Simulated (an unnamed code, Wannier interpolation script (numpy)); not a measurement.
# MgCd: Hall response under strain, part 2 of 2

Aim: follow the Hall conductivities of MgCd as the cell is strained.

unnamed code; PBEsol, plane waves, spinors with spin–orbit coupling; Wannier interpolation.

So far. Step 6 (Wannier functions): The run wrote the overlaps, projections and energies for the next step. Step 8 (The state with spin–orbit coupling, the unnamed code): The run, held to time reversal, converged; its Fermi energy lies at 11.05 eV on this program's zero.

**9. Wannier functions**

Level of this step: PBEsol plane-wave DFT on spinors with spin-orbit coupling, PAW potentials; Wannier functions (unnamed code).

The Wannier step is made anew for this run.

Trial orbitals: Mg 3s, Mg 3p, Cd 5s, Cd 5p and Cd 4d (26 spinor functions). The windows are counted from the Fermi energy of the run before: outer to 33.3 eV above it, frozen to 3.0 eV.

input.yaml reads:

```yaml
crystal:
  lattice:
    - [1.57955379, 0.91195581, 4.71876444]
    - [-1.57955379, 0.91195581, 4.71876444]
    - [0.0, -1.82391161, 4.71876444]
  atoms:
    - { symbol: Mg, position: [0.5, 0.5, 0.5] }
    - { symbol: Cd, position: [0.0, 0.0, 0.0] }
kpoints:
  mp_grid: { grid: [8, 8, 8] }
scf:
  occupations: { method: fermi_dirac, width: 0.05 }
  n_extra_bands: 14
  max_iter: 120
hamiltonian:
  xc: pbesol
magnetization:
  noncollinear: true
  spin_orbit: true
checkpoint:
  read: ck
output:
  wannier:
    kmesh: [5, 5, 5]
    projections:
      - { species: Mg, l: s, shell: 3 }
      - { species: Mg, l: p, shell: 3 }
      - { species: Cd, l: s, shell: 5 }
      - { species: Cd, l: p, shell: 5 }
      - { species: Cd, l: d, shell: 4 }
    seedname: w
    disentanglement: { window: [1.3, 44.38], frozen_window: [1.3, 14.05] }
```

Run with:

```sh
$ dft run input.yaml --threads 4 --pin off --max-ram 9216MiB --backend cpu --events-out ev --progress --plain --runs-dir out
```

Numbers of over 12 decimals in the logs are rounded to 6 here.

Output:

```text
[...]
Crystal: 2 atoms, lattice volume = 40.784 Å³
Basis set: ecut = 420 eV, 801 PW (Γ), FFT grids on a1−a3, a2−a3, a3
Bands: 44, of which v1, the nominal top of the filled ones, is band 30 counted from 1 (29 counted from 0)
Symmetry: 12 space group operations + 12 with time reversal
[...]
k-points: 65 of 512
[...]
k-point 0: bands = [... 26 lower, 2.6705, 2.6705, 9.3913, 9.3913, 10.9699, 10.9699, 22.7520, 22.7520, ... 10 higher]
  k-point 1: bands = [... 26 lower, 2.9848, 2.9848, 9.5971, 9.5971, 11.4388, 11.4388, 19.2591, 19.2591, ... 10 higher]
  k-point 2: bands = [... 26 lower, 4.0849, 4.0849, 10.2315, 10.2315, 12.6918, 12.6918, 15.3560, 15.3560, ... 10 higher]
  k-point 64: bands = [... 26 lower, 4.0761, 4.0761, 5.0935, 5.0935, 17.5108, 17.5108, 19.7549, 19.7549, ... 10 higher]
[key lines of the parts left out:]
SCF converged after 2 iterations
Magnetization: |M| = 0.0000 μB,  M = (+0.0000, +0.0000, +0.0000) μB
Free energy (F): -10098.936395 eV
Fermi energy:    11.046624 eV
```

Elapsed: 16 s, on 4 threads of Intel Xeon Platinum 8488C (Sapphire Rapids), shared host; peak memory 0.87 GiB.

The run wrote the overlaps, projections and energies for the next step.

**10. Interpolation on dense meshes**

The script again builds its own model from the overlaps and sums it.

berry.in reads:

```
seed = w
model = projections
fermi_energy = 11.04662
temperature = 300
threads = 4
electrons = 14
meshes = 25 25 25  50 50 50  80 80 80
reduce_mesh = true
outer_window = 1.3 43.98
frozen_window = 1.3 14.05
subspace_iterations = 15
spread_steps = 150
start = atomic
broadening = 0.1
bands_file = bands.tsv
path = 0 0 0  0.5 0.5 0.5  0.80843331 0.19156669 0.5  0.5 -0.19156669 0.19156669  0.5 4e-10 2e-10  0 0 0
check_window = 1.5
```

Run with:

```sh
$ python berry.py berry.in
```

Output:

```text
Wannier interpolation of Berry-phase quantities

 bands 82, functions 26, k-points 125 (5 5 5), neighbours 8
 states in the outer window: 60 to 64; frozen: 14 to 20
 subspace: Omega_I = 24.5342 A^2 after 15 iterations; least singular value of the projections 1.20e-01; spread descent 44 steps; share on the trial orbitals 0.9888
 total spread 40.0501 A^2
   n      centre (A)                     spread (A^2)
   1    0.0000    0.0000    7.0781     2.3027
   2    0.0000    0.0000    7.0781     2.3027
   3    0.0000    0.0000    7.0781     1.9433
   4    0.0000    0.0000    7.0781     1.9433
   5    0.0000    0.0000    7.0781     2.1876
   6    0.0000    0.0000    7.0781     2.1876
[...]
sums are averaged over 24 operations of the point group (12 with time reversal)
 Fermi level of the model for 14 electrons at 300 K: 10.9467 eV (-100 meV from the typed one)

 bands on the path within 1.5 eV of the Fermi level: miss against the run's own, r.m.s. 114.5 meV, largest 327 meV (454 levels)
 model ready after 13 s

 anomalous Hall conductivity at the Fermi level (S/cm)
   mesh            T = 0: yz          zx          xy    |  T: yz          zx          xy       seconds   points summed
   25   25   25          0.0         0.0         0.0  |         0.0         0.0         0.0       5.8     15625
   50   50   50          0.0         0.0         0.0  |         0.0         0.0         0.0       5.5     14500
   80   80   80          0.0         0.0         0.0  |         0.0         0.0         0.0      18.7     52125
 mesh 25 25 25: spin Hall z:xy x:yz y:zx     -18.6     192.5     183.1; orbital     142.0     -90.6    -522.9; Nernst   0.000   0.000   0.000
 mesh 50 50 50: spin Hall z:xy x:yz y:zx     -25.5     196.3     187.5; orbital     134.0    -150.8    -487.2; Nernst   0.000   0.000   0.000
 mesh 80 80 80: spin Hall z:xy x:yz y:zx     -23.4     196.2     187.2; orbital     160.3    -124.9    -509.3; Nernst   0.000   0.000   0.000
 largest part removed by the averaging on the shifted mesh 25 25 25 (noise of model and mesh): ahc 0, shc 25, ohc 16

 at the Fermi level, T = 300 K: states below 14.000, density of states 0.730 /eV a cell
[...]
plasma energies xx yy zz (eV):    9.298    9.298    8.305
[...]
spin Hall conductivity ((hbar/e) S/cm); rows current, columns field
   x        -9.1        0.0        0.0
             0.0        9.1      196.2
             0.0     -187.2        0.0
   y         0.0        9.1     -196.2
             9.1        0.0        0.0
           187.2        0.0        0.0
   z         0.0      -23.4        0.0
            23.4        0.0        0.0
             0.0        0.0        0.0
 orbital (atom-centred) Hall conductivity ((hbar/e) S/cm); rows current, columns field
   x       184.1        0.0        0.0
             0.0     -184.1     -124.9
             0.0      509.3        0.0
   y         0.0     -184.1      124.9
          -184.1        0.0        0.0
          -509.3        0.0        0.0
   z         0.0      160.3        0.0
          -160.3        0.0        0.0
             0.0        0.0        0.0
[...]
done after 43 s
```

Elapsed: 44 s, on 4 threads; peak memory 0.55 GiB; 2.4 min of CPU time.

The model misses the run's bands near the Fermi energy by more than 50 meV r.m.s. or 400 meV, so its sums are not taken as properties.

Numbers from this step:

- least singular value of the projections: 0.1196
- miss along the path near the Fermi energy, r.m.s.: 0.1145 eV
- miss along the path near the Fermi energy, largest: 0.3272 eV

**11. Results**

* comparison: none obtained

**Reading.** Fewer than two runs gave values that stand (unstrained: the model missed its limits, axial strain -0.040: the model missed its limits and volume strain -0.060: the model missed its limits), so the series gives no comparison.

[Logs and program files are shortened in this print: banners, set-up blocks, solver, clock and traceback lines can be left out without a mark of their own.]

[Logs are printed without paths, hosts, clocks, repeated set-up lines and the standing remarks that a program may print on its own settings, such as how far it seeks lower states.]

[Hosts, paths, dates, database ids (printed as entryN), source tags and the programs' standing remarks are cut or masked in the printed files.]

[Where a cell is said to come from a database of computed structures, the database is the Materials Project.]

[Lattice constants of own cells that a recipe calls measured were typed without a cited source.]
